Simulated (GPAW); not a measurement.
Two runs for the Y L₃ edge of atom 2 in YTe (Fm-3m). Run A: GPAW, LDA, excited-electron core hole (neutral cell), 12-atom cell with 7.4 Å between holes, 3×3×3 k points, dipole transitions, Gaussian full width 1.5 eV up to 4 eV, rising linearly to 3.5 eV at 25 eV. Run B differs in one choice.

Energy from the lowest empty level; intensity scaled to a mean of 1 over the first 20 eV:

| E (eV) | A | B |
| --- | --- | --- |
| -2.0 | 0.00 | 0.01 |
| -1.4 | 0.05 | 0.09 |
| -0.8 | 0.40 | 0.65 |
| -0.2 | 1.61 | 2.25 |
| 0.4 | 3.50 | 3.91 |
| 1.0 | 4.41 | 4.07 |
| 1.6 | 3.58 | 3.27 |
| 2.2 | 2.26 | 2.29 |
| 2.8 | 1.38 | 1.37 |
| 3.4 | 0.82 | 0.88 |
| 4.0 | 0.54 | 0.68 |
| 4.6 | 0.54 | 0.58 |
| 5.2 | 0.72 | 0.68 |
| 5.8 | 0.92 | 0.84 |
| 6.4 | 0.95 | 0.93 |
| 7.0 | 0.83 | 0.90 |
| 7.6 | 0.71 | 0.75 |
| 8.2 | 0.65 | 0.61 |
| 8.8 | 0.62 | 0.56 |
| 9.4 | 0.64 | 0.60 |
| 10.0 | 0.66 | 0.66 |
| 10.6 | 0.62 | 0.67 |
| 11.2 | 0.57 | 0.64 |
| 11.8 | 0.59 | 0.64 |
| 12.4 | 0.67 | 0.69 |
| 13.0 | 0.73 | 0.72 |
| 13.6 | 0.72 | 0.69 |
| 14.2 | 0.67 | 0.64 |
| 14.8 | 0.61 | 0.61 |
| 15.4 | 0.58 | 0.60 |
| 16.0 | 0.56 | 0.59 |
| 16.6 | 0.54 | 0.55 |
| 17.2 | 0.52 | 0.51 |
| 17.8 | 0.49 | 0.47 |
| 18.4 | 0.48 | 0.46 |
| 19.0 | 0.48 | 0.48 |
| 19.6 | 0.50 | 0.52 |
| 20.2 | 0.55 | 0.58 |
| 20.8 | 0.61 | 0.66 |
| 21.4 | 0.68 | 0.73 |
| 22.0 | 0.74 | 0.78 |
| 22.6 | 0.77 | 0.81 |
| 23.2 | 0.78 | 0.80 |
| 23.8 | 0.75 | 0.75 |
| 24.4 | 0.70 | 0.68 |
| 25.0 | 0.64 | 0.61 |
| 25.6 | 0.57 | 0.55 |
| 26.2 | 0.52 | 0.51 |
| 26.8 | 0.48 | 0.48 |
| 27.4 | 0.46 | 0.46 |
| 28.0 | 0.45 | 0.46 |
| 28.6 | 0.46 | 0.46 |
| 29.2 | 0.47 | 0.48 |
| 29.8 | 0.49 | 0.51 |
| 30.4 | 0.51 | 0.54 |
| 31.0 | 0.52 | 0.56 |
| 31.6 | 0.54 | 0.58 |

The database entry behind the starting cell differs from later determinations by our own check (0.1 to 0.3 % short, probably kX units), so it need not match the best structure at ambient conditions.

Question: What was changed?
a) the size of the supercell
b) the volume of the cell
c) the broadening
d) the plane-wave cutoff

(a): run B changes the supercell atoms from 12 to 4, and the k mesh follows the cell. The scaled spectrum changes by 11 % r.m.s. The highest intensity below 24 eV goes from 1.0 eV (4.41) to 0.8 eV (4.18). Other settings could leave a like mark; this is the one that was changed.

What the underlying runs cost (GPAW, LDA, YTe, cutoff 430 eV), all on 4 MPI ranks of Arm Neoverse V1, shared host:

| run | atoms | k-mesh | spectrum's k-mesh | empty bands | core hole | wall time |
| --- | --- | --- | --- | --- | --- | --- |
| SCF | 2 | 7×7×7 | – | – | – | 6 s |
| core-level spectrum | 12 | 3×3×3 | 3×3×3 | 233 | XCH | 5 min |
| core-level spectrum (altered settings) | 4 | 4×4×3 | 4×4×3 | 80 | XCH | 25 s |

[Hosts, paths, dates, database ids (printed as entryN), source tags and the programs' standing remarks are cut or masked in the printed files.]

[Lists of maxima count a maximum above −3 eV only where it reaches 4 % of the highest in the window and stands out from its surroundings by 2 % of it (1.5 % where it reaches 55 %); shoulders and weaker maxima are passed over, and of the rest the first, up to two pre-edge ones and the few strongest are named.]
